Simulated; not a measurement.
# ThH2 (I4/mmm): phonons at finite temperature, part 2 of 3

How do the phonons of ThH2 change with temperature at fixed cell?

DFT PBE, scalar-relativistic, plane waves, norm-conserving pseudopotentials (unnamed code's own file for Th).

So far. Step 4 (Relaxing at the given volume, occupations …): The static pressure at this volume is -3.1 GPa, so this functional's own equilibrium cell is smaller.

### Step 5. Sampling the crystal at temperature

Harmonic theory ignores how far atoms move; here frames sampled at temperature supply the forces, and the run stops at an error target or a frame limit.

Contents of input.yaml:

```yaml
crystal:
  lattice:
    - [-2.0440559255, 2.0440559255, 2.5296484089]
    - [2.0440559255, -2.0440559255, 2.5296484089]
    - [2.0440559255, 2.0440559255, -2.5296484089]
  atoms:
    - { symbol: Th, position: [0.0, 0.0, 0.0] }
    - { symbol: H, position: [0.75, 0.25, 0.5] }
    - { symbol: H, position: [0.25, 0.75, 0.5] }
kpoints:
  mp_grid: { grid: [14, 14, 14] }
hamiltonian:
  xc: pbe
  pseudopotentials: { kind: nc, accuracy: standard }
scf:
  occupations: { method: methfessel_paxton, width: 0.2 }
  lower_state_search: "off"
output:
  stress: true
  eigenvalues: true
phonons:
  method: fd
  supercell: [2, 2, 2]
  temperatures: { t_max: 400, t_step: 50 }
  qpath:
    path:
      - [[0.0, 0.0, 0.0], [0.0, 0.0, 0.5], [-0.32646395, 0.32646395, 0.5], [-0.41323197, 0.41323197, 0.41323197], [0.0, 0.0, 0.0], [0.5, 0.5, -0.5], [0.41323197, 0.58676803, -0.41323197], [0.0, 0.5, 0.0], [0.25, 0.25, 0.25], [0.5, 0.5, -0.32646395], [0.5, 0.5, -0.5]]
      - [[0.0, 0.0, 0.5], [0.25, 0.25, 0.25]]
    npoints: 10
  self_consistent:
    temperatures: [100.0, 300.0]
    max_frames: 112
    max_frequency_error: 2.0
  dielectric: false
  interpolated_qmesh: [15, 15, 15]
```

Started as:

```bash
> dft run input.yaml --threads 18 --pin off --max-ram 92160MiB --backend cuda --events-out ev --progress --plain --runs-dir out
```

Numbers of over 12 decimals in the logs are rounded to 6 here.

Output:

```text
[...]
concurrent solve slots: 14 of 18 are kept, ahead of what memory takes: no pass of the eigensolver takes more rounds on 14
[...]
Crystal: 24 atoms, lattice volume = 338.217 Å³
Basis set: ecut = 979.609905 eV, 23649 PW (Γ), exchange–correlation on 160×160×160 points (8 copies of the dense FFT grid, shifted against one another)
Bands: 128, of which v1, the nominal top of the filled ones, is band 96 counted from 1 (95 counted from 0)
Symmetry: 128 space group operations
k-points: 40 of 343
[...]
SCF iter   1: F=—  HF=-38027.417700 eV  |F-HF|=—  |Δ(HF+E_count)|=         —  Δρ=3.33e-8  dr2=3.17e-12  ethr=1.00e-12  ⟨swp⟩=3.0  Hψ=13361  notcnv=0  defer=19
[...]
SCF iter   2: F=-38027.417700 eV  HF=-38027.417700 eV  |F-HF|=7.28e-12  |Δ(HF+E_count)|=  7.28e-12  S|Δr|=    0.00e0  Δρ=2.15e-8  dr2=1.51e-12  ethr=1.00e-12  ⟨swp⟩=10.0  Hψ=17384  notcnv=0
SCF 1 converged in 2 iterations: F = -38027.417700 eV  dr2 = 1.51e-12
phonons: the bands overlap, so this run is a metal and interpolates without the dipole-dipole term. If the crystal is really an insulator or semiconductor, its LO-TO splitting is missing
[...]
Symmetry: 2 space group operations
k-points: 100 of 343 (time reversal used)
[...]
SCF iter   2: F=—  HF=-38027.417674 eV  |F-HF|=—  |Δ(HF+E_count)|=   1.80e-3  S|Δr|=    0.00e0  Δρ=3.92e-5  dr2=8.51e-6  ethr=1.11e-8  ⟨swp⟩=2.7  Hψ=15494  notcnv=0  defer=108
[...]
SCF iter   8: F=-38027.417672 eV  HF=-38027.417672 eV  |F-HF|=0.00e0  |Δ(HF+E_count)|=  2.18e-11  S|Δr|=    0.00e0  Δρ=3.59e-8  dr2=3.56e-12  ethr=1.00e-12  ⟨swp⟩=22.4  Hψ=119224  notcnv=0
SCF 2 converged in 8 iterations: F = -38027.417672 eV  dr2 = 3.56e-12
[...]
SCF iter   9: F=-38027.417691 eV  HF=-38027.417691 eV  |F-HF|=1.46e-11  |Δ(HF+E_count)|=  7.28e-12  S|Δr|=    0.00e0  Δρ=1.08e-8  dr2=5.94e-13  ethr=1.00e-12  ⟨swp⟩=17.1  Hψ=88816  notcnv=0
SCF 3 converged in 9 iterations: F = -38027.417691 eV  dr2 = 5.94e-13
[...]
SCF iter   3: F=—  HF=-38027.417691 eV  |F-HF|=—  |Δ(HF+E_count)|=   1.27e-6  S|Δr|=    0.00e0  Δρ=4.52e-6  dr2=5.93e-8  ethr=2.51e-9  ⟨swp⟩=2.6  Hψ=9765  notcnv=0  defer=64
[...]
962.08      979.43 ±  0.82      936.30 ±  2.14
      q 0.5000 0.5000 0.5000
            99.54       97.48 ±  0.49       97.13 ±  0.48
            99.54       97.48 ±  0.49       97.13 ±  0.48
           126.06      126.21 ±  1.08      125.02 ±  1.01
           839.26      852.23 ±  4.98      813.78 ±  9.58
           873.48      896.19 ±  2.57      861.83 ±  4.26
           873.48      896.19 ±  2.57      861.83 ±  4.26
           925.41      942.72 ±  2.47      898.91 ±  6.04
           925.41      942.72 ±  2.47      898.91 ±  6.04
           990.27      997.05 ±  2.52      956.27 ± 24.81
  at 300 K
    the largest error of a frequency is 0.26 times what was asked for; the fitted model misses 2.3 % of the forces, every mode counted alike and far frames for less, of frames that it was not fitted to; the frames count as 16.9 of this Gaussian
    softest of the free energy's second derivatives: 51.20 ± 0.49 cm⁻¹ at q 0.5000 0.0000 0.0000; ahead of this temperature's last population 50.76
    the crystal stands in this phase at this temperature, as far as these wave vectors tell
    the ions' mean positions are those at rest
    free energy -4753.154771 ± 0.000159 eV a cell, of which vibrations 0.272442; entropy 50.986 ± 0.061 J/(mol·K) of cells
      by the harmonic crystal on the mesh of its thermodynamic functions, with what the supercell's own 69 modes hold beyond it; by those alone vibrations 0.284624, entropy 43.922
      a free energy on a mesh is no bound; the supercell's own free energy is the best Gaussian's, an upper bound on the crystal's: what lies beyond it on the fitted surface stands below, to be added
    pressure -1.1372 ± 0.0314 GPa; at rest -3.1159, so that the ions' motion makes +1.9787
      stress (GPa, positive in compression): xx -1.0469 ± 0.0375, yy -1.0469 ± 0.0375, zz -1.3177 ± 0.0281, yz 0.0000 ± 0.0000, xz -0.0000 ± 0.0000, xy 0.0000 ± 0.0000
      by the supercell's own 69 modes alone, which lack the rigid motions: in the warmth about 1/24 of what the motion makes, which no ± holds; not to be laid beside figures on a mesh
    beyond the Gaussian, in the hollow that it stands in and those that the ions reach from there, by exact statistics on the surface that is fitted to the frames (rings of 10 beads):
      free energy -0.004471 ± 0.000605 eV a cell
      leaving out a pair of frames, or group of many, changes the fitted energy by up to 0.04 k_B T, T the rings' temperature (one standard deviation); of these ± those of the frequencies lack the bias that few frames leave, and those of the mean squares the mean places' part of it
      pressure +0.0196 ± 0.0157 GPa; with it, by the rings' own mean, -1.1180 ± 0.0382, so that the ions' motion makes +1.9979: by the supercell's own 69 modes alone, as the Gaussian's
      mean square displacement, over the three axes, of site 1 from 0, H, the most changed: 0.06308 ± 0.00066 Å², of which +0.00297 beyond the Gaussian's
      softest frequency by how far the rings' centres move (above zero always: no sign of whether the crystal stands): 51.03 ± 0.52 cm⁻¹ at q 0.0000 0.5000 0.0000
    frequencies (cm⁻¹; below zero: imaginary; ±: error) of the harmonic crystal, of the Gaussian, of the free energy's second derivatives, each in its own ascending order
      q 0.0000 0.0000 0.0000
           869.47      874.31 ±  1.92      832.22 ±  5.28
           876.03      900.62 ±  1.37      858.00 ±  5.27
           876.03      900.62 ±  1.37      858.00 ±  5.27
           949.71      964.00 ±  0.59      910.84 ±  2.94
           949.71      964.00 ±  0.59      910.84 ±  2.94
           983.77      984.97 ±  2.20      941.20 ±  6.29
      q 0.0000 0.0000 0.5000, and 1 like it
            87.59       86.11 ±  0.30       84.70 ±  0.44
            91.66       89.86 ±  0.43       89.09 ±  0.42
           129.19      129.01 ±  0.49      127.16 ±  0.52
           882.31      899.69 ±  1.65      850.32 ±  3.40
           894.94      903.29 ±  2.49      859.58 ±  3.99
           897.84      917.98 ±  1.08      872.50 ±  3.63
           914.69      922.90 ±  1.71      888.02 ±  5.81
           936.16      953.54 ±  1.72      904.54 ±  3.21
           977.76      997.27 ±  1.44      942.92 ±  2.85
      q 0.0000 0.5000 0.0000, and 3 like it
            54.35       51.86 ±  0.50       51.20 ±  0.49
            81.35       78.72 ±  0.46       78.45 ±  0.44
           124.16      123.80 ±  0.32      122.07 ±  0.34
           872.23      892.32 ±  1.10      848.63 ±  2.84
           883.89      894.38 ±  1.25      854.46 ±  3.55
           899.83      918.84 ±  1.15      876.34 ±  2.38
           939.46      945.84 ±  1.59      898.29 ±  2.91
           942.98      959.67 ±  1.27      908.34 ±  4.21
           962.08      978.05 ±  0.80      925.55 ±  4.78
      q 0.5000 0.5000 0.5000
            99.54       97.50 ±  0.48       96.91 ±  0.44
            99.54       97.50 ±  0.48       96.91 ±  0.44
           126.06      125.62 ±  0.60      123.98 ±  0.62
           839.26      850.92 ±  2.01      806.79 ±  4.35
           873.48      894.73 ±  1.06      852.97 ±  5.36
           873.48      894.73 ±  1.06      852.97 ±  5.36
           925.41      943.54 ±  1.63      890.74 ±  6.26
           925.41      943.54 ±  1.63      890.74 ±  6.26
           990.27      998.48 ±  0.81      950.49 ±  9.62
```

Wall time 4.9 min (1 × NVIDIA GB200 with 18 threads of Arm Neoverse V2, shared host); peak memory 3.8 GiB; 71 min of CPU time.

Numbers from this step:

```yaml
point_group: 4/mmm
frames_solved: 24
pressure_of_the_lattice_at_rest: -3.116 GPa
```

100 K; each column in its own order of rank; one wavevector of each set of like ones; translations left out; no LO-TO term. Modes at 100K, by row:

```
 q1   q2   q3  rank  harmonic (cm⁻¹)  gaussian (cm⁻¹)  gaussian error (cm⁻¹)  hessian (cm⁻¹)  hessian error (cm⁻¹)  path integral (cm⁻¹)  path integral error (cm⁻¹)
  0    0    0     1            869.5            880.1                    8.1           843.9                   9.4                 836.8                         8.4
  0    0    0     2              876            898.6                    2.1           863.3                     5                   859                           4
  0    0    0     3              876            898.6                    2.1           863.3                     5                   859                           4
  0    0    0     4            949.7            963.7                    2.7           920.5                  14.3                 918.1                           6
  0    0    0     5            949.7            963.7                    2.7           920.5                  14.3                 918.1                           6
  0    0    0     6            983.8              988                    4.9           950.9                   5.8                 949.5                         8.4
  0    0  0.5     1             87.6             86.6                    0.6            85.5                   0.7                  85.6                         0.6
  0    0  0.5     2             91.7             90.3                    0.7            89.7                   0.7                  89.6                         0.7
  0    0  0.5     3            129.2            129.7                    0.5           128.3                   0.6                 128.4                         0.5
  0    0  0.5     4            882.3            902.3                    1.4           861.9                   8.4                 858.3                         8.5
  0    0  0.5     5            894.9            904.5                    2.7           866.1                  11.7                 862.5                         4.8
  0    0  0.5     6            897.8            918.6                    1.8           880.7                   4.2                 878.7                         6.9
  0    0  0.5     7            914.7            922.8                    3.2           892.1                  18.2                 888.5                         4.2
  0    0  0.5     8            936.2            953.7                    1.8           913.4                    12                 910.7                         6.8
  0    0  0.5     9            977.8              995                    0.9           950.9                     6                 947.5                         6.4
  0  0.5    0     1             54.4               52                    0.4            51.6                   0.5                  51.5                         0.2
  0  0.5    0     2             81.4             79.7                    0.2            79.5                   0.2                  79.5                         0.2
  0  0.5    0     3            124.2            124.3                    0.4             123                   0.4                 122.8                         0.4
  0  0.5    0     4            872.2            893.3                    1.2           857.3                   2.4                 853.5                         4.4
  0  0.5    0     5            883.9            895.9                    1.3           861.5                     6                 856.9                         3.4
  0  0.5    0     6            899.8            918.7                    1.9           883.7                   4.6                 880.6                         4.8
  0  0.5    0     7            939.5            947.2                    1.4           906.9                   3.3                 904.9                         6.5
  0  0.5    0     8              943            958.9                    1.7           916.4                     6                 912.7                         5.5
  0  0.5    0     9            962.1            979.4                    0.8           936.3                   2.1                 934.4                         6.2
0.5  0.5  0.5     1             99.5             97.5                    0.5            97.1                   0.5                  97.2                         0.4
0.5  0.5  0.5     2             99.5             97.5                    0.5            97.1                   0.5                  97.2                         0.4
0.5  0.5  0.5     3            126.1            126.2                    1.1             125                     1                 124.8                           1
0.5  0.5  0.5     4            839.3            852.2                      5           813.8                   9.6                 811.8                         8.1
0.5  0.5  0.5     5            873.5            896.2                    2.6           861.8                   4.3                 860.5                         4.7
0.5  0.5  0.5     6            873.5            896.2                    2.6           861.8                   4.3                 860.5                         4.7
0.5  0.5  0.5     7            925.4            942.7                    2.5           898.9                     6                 899.7                         8.6
0.5  0.5  0.5     8            925.4            942.7                    2.5           898.9                     6                 899.7                         8.6
0.5  0.5  0.5     9            990.3            997.1                    2.5           956.3                  24.8                 955.9                         8.8
```

[end of part 2 of 3]

[Logs are printed without paths, hosts, clocks, repeated set-up lines and the standing remarks that a program may print on its own settings, such as how far it seeks lower states.]

[Hosts, paths, dates, database ids (printed as entryN), source tags and the programs' standing remarks are cut or masked in the printed files.]

[A step with changed settings may run another functional than the one named; its input shows which.]
